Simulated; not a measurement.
# Preparing ThGeO4 (I4_1/amd) as a host crystal

Aim: the runs on the perfect crystal ThGeO4 (I4_1/amd) that a defect calculation needs first.

Method: plane-wave PAW DFT, r2SCAN; relaxation of the host's cell and atoms, in the first sound run; inputs show where later runs differ.

### Step 1. The starting structure

It takes space group I4_1/amd (No. 141, tetragonal). Conventional cell: a = 7.254 Å, b = 7.254 Å, c = 6.566 Å, α = 90.00°, β = 90.00°, γ = 90.00°. Nearest to Th lie 8 O at 2.36 to 2.50 Å. Nearest to Ge lie 4 O at 1.76 Å. Nearest to O lie 1 Ge at 1.76 Å and 2 Th at 2.36 to 2.50 Å. Farther neighbours and most contacts between anions are not listed.

### Step 2. Host cell relaxation

Cell and atoms are relaxed together, until forces and stress fall under their thresholds.

The input, cell/input.yaml:

```yaml
crystal:
  lattice:
    - [-3.6268838, 3.6268838, 3.2829801]
    - [3.6268838, -3.6268838, 3.2829801]
    - [3.6268838, 3.6268838, -3.2829801]
  atoms:
    - { symbol: Th, position: [0.5, 0.5, 0.0] }
    - { symbol: Th, position: [0.25, 0.75, 0.5] }
    - { symbol: Ge, position: [0.75, 0.25, 0.5] }
    - { symbol: Ge, position: [0.0, 0.0, 0.0] }
    - { symbol: O, position: [0.00501458, 0.82291634, 0.18209824] }
    - { symbol: O, position: [0.57291634, 0.8908181, 0.31790176] }
    - { symbol: O, position: [0.57291634, 0.25501458, 0.68209824] }
    - { symbol: O, position: [0.6408181, 0.82291634, 0.81790176] }
    - { symbol: O, position: [0.17708366, 0.3591819, 0.18209824] }
    - { symbol: O, position: [0.74498542, 0.42708366, 0.31790176] }
    - { symbol: O, position: [0.1091819, 0.42708366, 0.68209824] }
    - { symbol: O, position: [0.17708366, 0.99498542, 0.81790176] }
basis:
  ecutwfc: 500
  xc_grid: 2
hamiltonian:
  xc: r2scan
kpoints:
  mp_grid: { grid: [6, 6, 6] }
scf:
  occupations: { method: fixed }
  max_iter: 100
relax:
  f_tol: 0.005
  max_steps: 60
  cell: {}
output:
  forces: true
  stress: true
checkpoint:
  write: "../cell.run"
  compress: false
  write_wavefunctions: false
  write_every: 100000
```

The run is started by

```console
$ dft run input.yaml --threads 4 --pin off --max-ram 7536MiB --backend cpu --events-out ev --progress --plain --runs-dir out
```

Numbers of over 12 decimals in the logs are rounded to 6 here.

The program printed:

```text
[... repeated set-up lines and file paths are left out, and long positions are rounded to six places ...]
Engine: dft, aarch64-unknown-linux-gnu
Pseudopotentials: kind: paw
Pseudopotential: Th, paw, valence charge 12, recommended cutoff 500 eV (meta_gga), Th.paw
Pseudopotential: Ge, paw, valence charge 14, recommended cutoff 500 eV (meta_gga), Ge.paw
Pseudopotential: O, paw, valence charge 6, recommended cutoff 500 eV (meta_gga), O.paw
Functional definition: r2SCAN
  parameter k0 = 0.174
  parameter k1 = 0.065
  parameter a1 = 4.9479
  exchange = r2scan_x(k0 = k0, k1 = k1, a1 = a1)
  correlation = r2scan_c
Crystal: 12 atoms, lattice volume = 172.741 Å³
Basis set: ecut = 500 eV, 4391 PW (Γ), exchange–correlation on 90×90×90 points (8 copies of the dense FFT grid, shifted against one another)
Bands: 62, of which v1, the nominal top of the filled ones, is band 50 counted from 1 (49 counted from 0)
Symmetry: 16 space group operations
Space group: I41/amd (ITA 141), of the structure as read, at distance tolerance 5.6e-5 Å
k-points: 30 of 216
Non-local potential: Th, projectors of the file, l = 0: 3, l = 1: 2, l = 2: 2, l = 3: 3
Non-local potential: Ge, projectors of the file, l = 0: 2, l = 1: 2, l = 2: 3, l = 3: 1
Non-local potential: O, projectors of the file, l = 0: 2, l = 1: 2, l = 2: 1
PAW form: soft (Blöchl's): semilocal exchange-correlation on the pseudo side does not see the compensation charge
PAW frozen core: Th, regenerated for the run's functional (the file was generated under x = pbe(κ = 0.804, μ = 0.219515), c = pbe(β = 0.066725))
PAW frozen core: Ge, regenerated for the run's functional (the file was generated under x = pbe(κ = 0.804, μ = 0.219515), c = pbe(β = 0.066725))
PAW frozen core: O, regenerated for the run's functional (the file was generated under x = pbe(κ = 0.804, μ = 0.219515), c = pbe(β = 0.066725))
PAW one-centre angular grid: Th, 974 points (default); XC on 160 Gauss nodes
PAW one-centre angular grid: Ge, 590 points (default); XC on 160 Gauss nodes
PAW one-centre angular grid: O, 302 points (default); XC on 160 Gauss nodes
Initial density: superposition of atomic densities (neutral atoms: chi_scale 0, normalization atom), corrected by the library's trained network
Initial wavefunctions: pseudopotential atomic-orbital guess
Functional: x = r2scan, c = r2scan; τ floored in thin density (d = 2e-4 eV/Å³)
SCF iter   1: F=—  HF=-39658.752598 eV  |F-HF|=—  |Δ(HF+E_count)|=         —  Δρ=1.13e-2  dr2=2.61e-1  dr2_τ=6.28e-1  ethr=1.77e-3  ⟨swp⟩=4.9  Hψ=6199  notcnv=0  defer=260
preconditioner: auto → Resta (q_TF=auto, 2.491 Å⁻¹)  ε∞=3.5  [insulator: Δε(μ)=4.738 eV  Ē_g=17.524 eV  n_scr=46 (ndim 8)  ℏωp=27.7 eV  f_vac=0.076  ε∞_Penn≈3.5]
SCF iter   2: F=—  HF=-39658.970582 eV  |F-HF|=—  |Δ(HF+E_count)|=   2.18e-1  Δρ=5.49e-3  dr2=2.89e-2  dr2_τ=6.93e-3  ethr=2.61e-4  ⟨swp⟩=3.5  Hψ=3557  notcnv=0  defer=278
SCF iter   3: F=—  HF=-39658.970189 eV  |F-HF|=—  |Δ(HF+E_count)|=   3.93e-4  Δρ=2.18e-3  dr2=5.00e-3  dr2_τ=4.27e-4  ethr=2.89e-5  ⟨swp⟩=3.7  Hψ=2933  notcnv=0  defer=209
automatic band count: iteration 3 solves 59 bands in place of 62: the levels show a gap, and the empty bands left out lie too high to hold charge; the band table lists the bands solved (type scf.n_extra_bands for more)
SCF iter   4: F=—  HF=-39658.970516 eV  |F-HF|=—  |Δ(HF+E_count)|=   3.27e-4  Δρ=3.65e-4  dr2=1.62e-4  dr2_τ=2.14e-5  ethr=5.00e-6  ⟨swp⟩=3.6  Hψ=3276  notcnv=0  defer=208
SCF iter   5: F=—  HF=-39658.970582 eV  |F-HF|=—  |Δ(HF+E_count)|=   6.58e-5  Δρ=1.26e-4  dr2=2.80e-5  dr2_τ=2.06e-6  ethr=1.62e-7  ⟨swp⟩=2.0  Hψ=3253  notcnv=0  defer=208
SCF iter   6: F=—  HF=-39658.970525 eV  |F-HF|=—  |Δ(HF+E_count)|=   5.72e-5  Δρ=3.73e-5  dr2=3.00e-6  dr2_τ=1.37e-7  ethr=2.80e-8  ⟨swp⟩=2.0  Hψ=3200  notcnv=0  defer=190
SCF iter   7: F=—  HF=-39658.970526 eV  |F-HF|=—  |Δ(HF+E_count)|=   1.26e-6  Δρ=1.56e-5  dr2=4.68e-7  dr2_τ=1.94e-8  ethr=3.00e-9  ⟨swp⟩=2.0  Hψ=3139  notcnv=0  defer=191
SCF iter   8: F=-39658.970526 eV  HF=-39658.970526 eV  |F-HF|=2.23e-8  |Δ(HF+E_count)|=   3.75e-8  Δρ=4.53e-6  dr2=3.76e-8  dr2_τ=1.97e-9  ethr=1.00e-10  ⟨swp⟩=5.0  Hψ=6704  notcnv=0
SCF 1 converged in 8 iterations: F = -39658.970526 eV  dr2 = 3.76e-8
  greatest PAW one-centre occupation: 0.998 electrons in one spin orbital (limit 2), on the Ge atom at site 3 (counted from 0), in its partial waves of l = 2
relax step   1: F+E_penalty+E_count = -39658.97052604 eV  Δ(F+E_penalty+E_count) = +0.000e0 eV  max|allowed force component| = 8.381e-2 eV/Å  Δτ_max = 0.0000 Å  P = -0.248 GPa  Ω = 172.741 Å³  (8 SCF iters, dr2 threshold 1.00e-7 eV, accepted)
[... the SCF cycles and remarks between the steps are left out from here to the last step ...]
relax step   2: F+E_penalty+E_count = -39658.97151473 eV  Δ(F+E_penalty+E_count) = -9.887e-4 eV  max|allowed force component| = 1.915e-2 eV/Å  Δτ_max = 0.0023 Å  P = -0.339 GPa  Ω = 173.005 Å³  energy of the carried Pulay correction = -1.573e-4 eV  (5 SCF iters, dr2 threshold 8.86e-7 eV, accepted)
relax step   3: F+E_penalty+E_count = -39658.97202572 eV  Δ(F+E_penalty+E_count) = -5.110e-4 eV  max|allowed force component| = 6.276e-3 eV/Å  Δτ_max = 0.0004 Å  P = +0.077 GPa  Ω = 172.638 Å³  energy of the carried Pulay correction = +6.149e-5 eV  (5 SCF iters, dr2 threshold 3.60e-7 eV, accepted)
relax step   4: F+E_penalty+E_count = -39658.97203394 eV  Δ(F+E_penalty+E_count) = -8.226e-6 eV  max|allowed force component| = 2.053e-3 eV/Å  Δτ_max = 0.0004 Å  P = -0.000 GPa  Ω = 172.702 Å³  energy of the carried Pulay correction = +2.322e-5 eV  (5 SCF iters, dr2 threshold 5.51e-8 eV, accepted)
Initial wavefunctions: pseudopotential atomic-orbital guess (no wavefunctions were taken with the density)
iter 1 solved again at ethr=1.76e-8 eV; its pass at ethr=3.10e-3 eV (dr2=1.76e-5 eV) is discarded
SCF iter   1: F=—  HF=-39658.972060 eV  |F-HF|=—  |Δ(HF+E_count)|=         —  Δρ=4.64e-5  dr2=7.10e-8  dr2_τ=2.14e-8  ethr=1.76e-8  ⟨swp⟩=4.0  Hψ=12649  notcnv=0  defer=298
SCF iter   2: F=—  HF=-39658.972033 eV  |F-HF|=—  |Δ(HF+E_count)|=   2.72e-5  Δρ=2.34e-5  dr2=1.91e-8  dr2_τ=4.56e-7  ethr=7.10e-11  ⟨swp⟩=2.7  Hψ=3257  notcnv=0  defer=280
SCF iter   3: F=—  HF=-39658.972035 eV  |F-HF|=—  |Δ(HF+E_count)|=   2.43e-6  Δρ=3.32e-7  dr2=1.93e-10  dr2_τ=3.17e-11  ethr=1.91e-11  ⟨swp⟩=2.0  Hψ=2846  notcnv=0  defer=280
SCF iter   4: F=-39658.972035 eV  HF=-39658.972035 eV  |F-HF|=1.02e-10  |Δ(HF+E_count)|=  6.55e-11  Δρ=2.09e-7  dr2=5.39e-11  dr2_τ=1.83e-11  ethr=1.00e-12  ⟨swp⟩=5.0  Hψ=6972  notcnv=0
SCF 5 converged in 4 iterations: F = -39658.972035 eV  dr2 = 5.39e-11
relax step   5: F+E_penalty+E_count = -39658.97203494 eV  Δ(F+E_penalty+E_count) = -9.977e-7 eV  max|allowed force component| = 2.061e-3 eV/Å  Δτ_max = 0.0000 Å  P = -0.000 GPa  Ω = 172.702 Å³  stress off target by 9.94e-3 GPa  SCF on the basis re-selected at this cell (its energy is not comparable with the rows above)  (4 SCF iters)
basis re-selected at this cell: Δ(F+E_penalty+E_count) = -9.977e-7 eV, ΔP = +0.000 GPa vs the last step (what re-selecting the basis moved, of the pressure what is left beyond the Pulay correction that the steps carried, after the strain that the cell walked [...]
SCF converged after 4 iterations
Free energy (F): -39658.972035 eV
Harris-Foulkes:  -39658.972035 eV  (|F-HF|=1.02e-10)
Internal energy: -39658.972035 eV  (E = F + TS)
E sigma→0 (E₀):  -39658.972035 eV
Fermi energy:    7.320050 eV
--- Per-component energies (eV) ---
  E_band       = -460.354518
  E_kinetic    = 2091.297029
  E_local      = -9229.894393  (includes V_loc(G=0)·N_el)
  E_nonlocal   = 1544.190897
  E_hartree    = 3740.278673
  E_xc         = -1474.396605
  E_vxc        = -1377.009086  (∫ρ·V_xc dr)
  E_paw        = -29509.966643  (= ΣΔE_a)
  E_vpaw       = -1052.007902  (= ΣTr[D̂ρ^β])
  E_aug_tail   = 0.008118  (compensation charges beyond the density's cutoff)
  E_vtau       = 82.503373  (kinetic-family band-sum trace: ∫τ·v_τ [+ j·A + Jᵃ·Aᵃ] dr)
  E_ewald      = -6818.357650
  E_core_change = -2.131460  (= ΣΔE_core)
  E_smearing   = -0.000000  (= −TS)
  E_closure    = 0.000000  (closes the sum)
  Σ components = -39658.972035   (vs F -39658.972035, Δ=0.00e0)
--- Forces (eV/Å), atoms counted from 1 ---
  atom   1  Th     0.00000000     0.00000000     0.00000000
  atom   2  Th     0.00000000     0.00000000     0.00000000
  atom   3  Ge    -0.00000000     0.00000000     0.00000000
  atom   4  Ge    -0.00000000    -0.00000000     0.00000000
  atom   5  O     -0.00000000     0.00206071     0.00114221
  atom   6  O     -0.00206071     0.00000000     0.00114221
  atom   7  O      0.00206071    -0.00000000     0.00114221
  atom   8  O      0.00000000    -0.00206071     0.00114221
  atom   9  O      0.00206071     0.00000000    -0.00114221
  atom  10  O      0.00000000    -0.00206071    -0.00114221
  atom  11  O      0.00000000     0.00206071    -0.00114221
  atom  12  O     -0.00206071     0.00000000    -0.00114221
  max |Σ_I F_I| component: 2.60e-18 eV/Å
--- Stress (GPa, compression-positive) ---
        0.004489       0.000000       0.000000
        0.000000       0.004489       0.000000
        0.000000       0.000000      -0.009935
  P = ⅓ Tr σ = -0.0003 GPa (-0.003 kbar)
--- Relaxed structure (4 steps of the walk, 4 accepted, 1 SCFs on fresh bases) ---
  F+E_penalty+E_count = -39658.97203494 eV   max|allowed force component| = 2.061e-3 eV/Å   (the final SCF, on the basis selected at the relaxed cell)
  cell:  # Å, volume = 172.7021 Å³
    - [-3.629316, 3.629316, 3.277843]
    - [3.629316, -3.629316, 3.277843]
    - [3.629316, 3.629316, -3.277843]
  atoms:
    - { symbol: Th, position: [0.500000, 0.500000, 0] }
    - { symbol: Th, position: [0.250000, 0.75, 0.5] }
    - { symbol: Ge, position: [0.75, 0.250000, 0.5] }
    - { symbol: Ge, position: [0, 0, 0] }
    - { symbol: O, position: [0.004800, 0.823042, 0.181758] }
    - { symbol: O, position: [0.573042, 0.891284, 0.318242] }
    - { symbol: O, position: [0.573042, 0.254800, 0.681758] }
    - { symbol: O, position: [0.641284, 0.823042, 0.818242] }
    - { symbol: O, position: [0.176958, 0.358716, 0.181758] }
    - { symbol: O, position: [0.745200, 0.426958, 0.318242] }
    - { symbol: O, position: [0.108716, 0.426958, 0.681758] }
    - { symbol: O, position: [0.176958, 0.995200, 0.818242] }
```

Elapsed: 41 s, on 4 threads of Arm Neoverse V1, shared host; peak memory 0.95 GiB.

Relaxation path:

| step | energy less that of the first step (eV) | largest force component (eV/Å) | pressure (GPa) | volume (Å³) |
| --- | --- | --- | --- | --- |
| 1 | 0.0000 | 0.0838 | -0.25 | 172.74 |
| 2 | -0.0010 | 0.0191 | -0.34 | 173.01 |
| 3 | -0.0015 | 0.0063 | 0.08 | 172.64 |
| 4 | -0.0015 | 0.0021 | 0.00 | 172.70 |
| 5* | -0.0015 | 0.0021 | 0.00 | 172.70 |

Relaxation steps marked * repeat the geometry before them on a plane-wave basis chosen anew for their cell, so energy and pressure can jump there.

The run keeps the 16 symmetry operations that it works with, so distortions that break them were not tested.

| conventional cell, symmetrised | before | after | change |
| --- | --- | --- | --- |
| a (Å) | 7.254 | 7.259 | +0.1 % |
| b (Å) | 7.254 | 7.259 | +0.1 % |
| c (Å) | 6.566 | 6.556 | -0.2 % |
| volume (Å³/atom) | 14.40 | 14.39 | -0.0 % |

Numbers from this step:

| Quantity | Value |
| --- | --- |
| pressure | -3.19e-4 GPa |

The cell shrank by 0.0 % in volume.

### Step 3. Primitive cell on a dense mesh

A dense mesh gives the host's converged energy, against which the supercell's sampling is tested.

This step: plane-wave PAW DFT, r2SCAN; single point of the host's primitive cell on a dense mesh.

The input, dense/input.yaml:

```yaml
crystal:
  lattice:
    - [-3.6293158065, 3.6293158065, 3.2778427699]
    - [3.6293158065, -3.6293158065, 3.2778427699]
    - [3.6293158065, 3.6293158065, -3.2778427699]
  atoms:
    - { symbol: Th, position: [0.5, 0.5, 0.0] }
    - { symbol: Th, position: [0.25, 0.75, 0.5] }
    - { symbol: Ge, position: [0.75, 0.25, 0.5] }
    - { symbol: Ge, position: [0.0, 0.0, 0.0] }
    - { symbol: O, position: [0.004800327, 0.8230423986, 0.1817579284] }
    - { symbol: O, position: [0.5730423986, 0.8912844702, 0.3182420716] }
    - { symbol: O, position: [0.5730423986, 0.254800327, 0.6817579284] }
    - { symbol: O, position: [0.6412844702, 0.8230423986, 0.8182420716] }
    - { symbol: O, position: [0.1769576014, 0.3587155298, 0.1817579284] }
    - { symbol: O, position: [0.745199673, 0.4269576014, 0.3182420716] }
    - { symbol: O, position: [0.1087155298, 0.4269576014, 0.6817579284] }
    - { symbol: O, position: [0.1769576014, 0.995199673, 0.8182420716] }
basis:
  ecutwfc: 500
  xc_grid: 2
hamiltonian:
  xc: r2scan
kpoints:
  mp_grid: { grid: [6, 6, 6] }
scf:
  occupations: { method: fermi_dirac, width: 0.01 }
  max_iter: 80
```

The program printed:

```text
[...]
Crystal: 12 atoms, lattice volume = 172.702 Å³
Basis set: ecut = 500 eV, 4391 PW (Γ), exchange–correlation on 90×90×90 points (8 copies of the dense FFT grid, shifted against one another)
Bands: 62, of which v1, the nominal top of the filled ones, is band 50 counted from 1 (49 counted from 0)
Symmetry: 16 space group operations
[...]
k-points: 30 of 216
[...]
SCF iter   1: F=—  HF=-39658.753848 eV  |F-HF|=—  |Δ(HF+E_count)|=         —  Δρ=1.13e-2  dr2=2.61e-1  dr2_τ=6.31e-1  ethr=1.77e-3  ⟨swp⟩=6.3  Hψ=7284  notcnv=0  defer=9
[...]
SCF iter   8: F=-39658.972035 eV  HF=-39658.972035 eV  |F-HF|=2.25e-8  |Δ(HF+E_count)|=   4.34e-8  Δρ=4.56e-6  dr2=3.80e-8  dr2_τ=1.90e-9  ethr=1.73e-10  ⟨swp⟩=3.0  Hψ=4017  notcnv=0
SCF 1 converged in 8 iterations: F = -39658.972035 eV  dr2 = 3.80e-8
[...]
SCF converged after 8 iterations
Free energy (F): -39658.972035 eV
[...]
Internal energy: -39658.972035 eV  (E = F + TS)
E sigma→0 (E₀):  -39658.972035 eV
Fermi energy:    9.679506 eV
[...]
```

The job ended after 8.8 s (4 threads; peak memory 0.91 GiB; 35 s of CPU time).

In the SCF lines HF is the Harris–Foulkes energy and dr2 the Hartree energy of the density residual, in eV; the loop may stop once dr2 is under the threshold and the program's other checks hold. Hψ counts applications of the Hamiltonian.

### Step 4. Self-consistent run

This step: plane-wave PAW DFT, r2SCAN; single point of the defect-free supercell, a test of its k-points.

System of this step: ThGeO4 (I4_1/amd). The cell holds 48 atoms: 8 Th, 8 Ge and 32 O. Its edges and angles: a = 9.781 Å, b = 9.781 Å, c = 10.265 Å, α = 58.3°, β = 58.3°, γ = 63.3°.

The input, pristine.sampling/input.yaml:

```yaml
crystal:
  lattice:
    - [0.0, 7.2586316129, 6.5556855398]
    - [7.2586316129, 0.0, 6.5556855398]
    - [7.2586316129, 7.2586316129, 0.0]
  atoms:
    - { symbol: Th, position: [0.0, 0.0, 0.5] }
    - { symbol: Th, position: [0.25, 0.25, 0.75] }
    - { symbol: Th, position: [0.5, 0.5, 0.0] }
    - { symbol: Th, position: [0.75, 0.75, 0.25] }
    - { symbol: Th, position: [0.125, 0.625, 0.375] }
    - { symbol: Th, position: [0.375, 0.875, 0.625] }
    - { symbol: Th, position: [0.625, 0.125, 0.875] }
    - { symbol: Th, position: [0.875, 0.375, 0.125] }
    - { symbol: Ge, position: [0.125, 0.625, 0.875] }
    - { symbol: Ge, position: [0.375, 0.875, 0.125] }
    - { symbol: Ge, position: [0.625, 0.125, 0.375] }
    - { symbol: Ge, position: [0.875, 0.375, 0.625] }
    - { symbol: Ge, position: [0.0, 0.0, 0.0] }
    - { symbol: Ge, position: [0.25, 0.25, 0.25] }
    - { symbol: Ge, position: [0.5, 0.5, 0.5] }
    - { symbol: Ge, position: [0.75, 0.75, 0.75] }
    - { symbol: O, position: [0.0024001635, 0.8206422351, 0.1793577649] }
    - { symbol: O, position: [0.2524001635, 0.0706422351, 0.4293577649] }
    - { symbol: O, position: [0.5024001635, 0.3206422351, 0.6793577649] }
    - { symbol: O, position: [0.7524001635, 0.5706422351, 0.9293577649] }
    - { symbol: O, position: [0.1274001635, 0.4456422351, 0.8725998365] }
    - { symbol: O, position: [0.3774001635, 0.6956422351, 0.1225998365] }
    - { symbol: O, position: [0.6274001635, 0.9456422351, 0.3725998365] }
    - { symbol: O, position: [0.8774001635, 0.1956422351, 0.6225998365] }
    - { symbol: O, position: [0.1956422351, 0.8774001635, 0.3043577649] }
    - { symbol: O, position: [0.4456422351, 0.1274001635, 0.5543577649] }
    - { symbol: O, position: [0.6956422351, 0.3774001635, 0.8043577649] }
    - { symbol: O, position: [0.9456422351, 0.6274001635, 0.0543577649] }
    - { symbol: O, position: [0.0706422351, 0.2524001635, 0.2475998365] }
    - { symbol: O, position: [0.3206422351, 0.5024001635, 0.4975998365] }
    - { symbol: O, position: [0.5706422351, 0.7524001635, 0.7475998365] }
    - { symbol: O, position: [0.8206422351, 0.0024001635, 0.9975998365] }
    - { symbol: O, position: [0.2475998365, 0.4293577649, 0.2524001635] }
    - { symbol: O, position: [0.4975998365, 0.6793577649, 0.5024001635] }
    - { symbol: O, position: [0.7475998365, 0.9293577649, 0.7524001635] }
    - { symbol: O, position: [0.9975998365, 0.1793577649, 0.0024001635] }
    - { symbol: O, position: [0.1225998365, 0.8043577649, 0.6956422351] }
    - { symbol: O, position: [0.3725998365, 0.0543577649, 0.9456422351] }
    - { symbol: O, position: [0.6225998365, 0.3043577649, 0.1956422351] }
    - { symbol: O, position: [0.8725998365, 0.5543577649, 0.4456422351] }
    - { symbol: O, position: [0.0543577649, 0.3725998365, 0.6274001635] }
    - { symbol: O, position: [0.3043577649, 0.6225998365, 0.8774001635] }
    - { symbol: O, position: [0.5543577649, 0.8725998365, 0.1274001635] }
    - { symbol: O, position: [0.8043577649, 0.1225998365, 0.3774001635] }
    - { symbol: O, position: [0.1793577649, 0.9975998365, 0.8206422351] }
    - { symbol: O, position: [0.4293577649, 0.2475998365, 0.0706422351] }
    - { symbol: O, position: [0.6793577649, 0.4975998365, 0.3206422351] }
    - { symbol: O, position: [0.9293577649, 0.7475998365, 0.5706422351] }
basis:
  ecutwfc: 500
  xc_grid: 2
hamiltonian:
  xc: r2scan
kpoints:
  mp_grid: { grid: [1, 1, 1] }
scf:
  occupations: { method: fermi_dirac, width: 0.01 }
  max_iter: 80
```

The program printed:

```text
[...]
Crystal: 48 atoms, lattice volume = 690.808 Å³
Basis set: ecut = 500 eV, 17567 PW (Γ), exchange–correlation on 144×144×150 points (8 copies of the dense FFT grid, shifted against one another)
Bands: 248, of which v1, the nominal top of the filled ones, is band 200 counted from 1 (199 counted from 0)
Symmetry: 64 space group operations
[...]
k-points: 1
[...]
SCF iter   1: F=—  HF=-158634.906754 eV  |F-HF|=—  |Δ(HF+E_count)|=         —  Δρ=1.14e-2  dr2=1.05e0  dr2_τ=2.53e0  ethr=1.77e-3  ⟨swp⟩=7.0  Hψ=920  notcnv=0  defer=10
[...]
SCF iter   8: F=-158635.791057 eV  HF=-158635.791057 eV  |F-HF|=1.44e-7  |Δ(HF+E_count)|=   3.97e-7  Δρ=5.77e-6  dr2=2.49e-7  dr2_τ=1.18e-8  ethr=1.73e-10  ⟨swp⟩=3.0  Hψ=522  notcnv=0
SCF 1 converged in 8 iterations: F = -158635.791057 eV  dr2 = 2.49e-7
[...]
SCF converged after 8 iterations
Free energy (F): -158635.791057 eV
[...]
Internal energy: -158635.791057 eV  (E = F + TS)
E sigma→0 (E₀):  -158635.791057 eV
Fermi energy:    9.676211 eV
[...]
```

Run time: 7.5 s. Hardware: 4 threads; peak memory 1.2 GiB; 28 s of CPU time.

This step gave:

```
energy over dense mesh : 0.002023 eV/atom
```

[end of part 1 of 3]

[Logs are printed without paths, hosts, clocks, repeated set-up lines and the standing remarks that a program may print on its own settings, such as how far it seeks lower states.]

[Hosts, paths, dates, database ids (printed as entryN), source tags and the programs' standing remarks are cut or masked in the printed files.]

[Runs of the host that timed out are not shown.]

[For some hosts the program warned that the k-mesh of the response run may be too coarse for force constants and the static dielectric constant; such warnings are not always shown.]
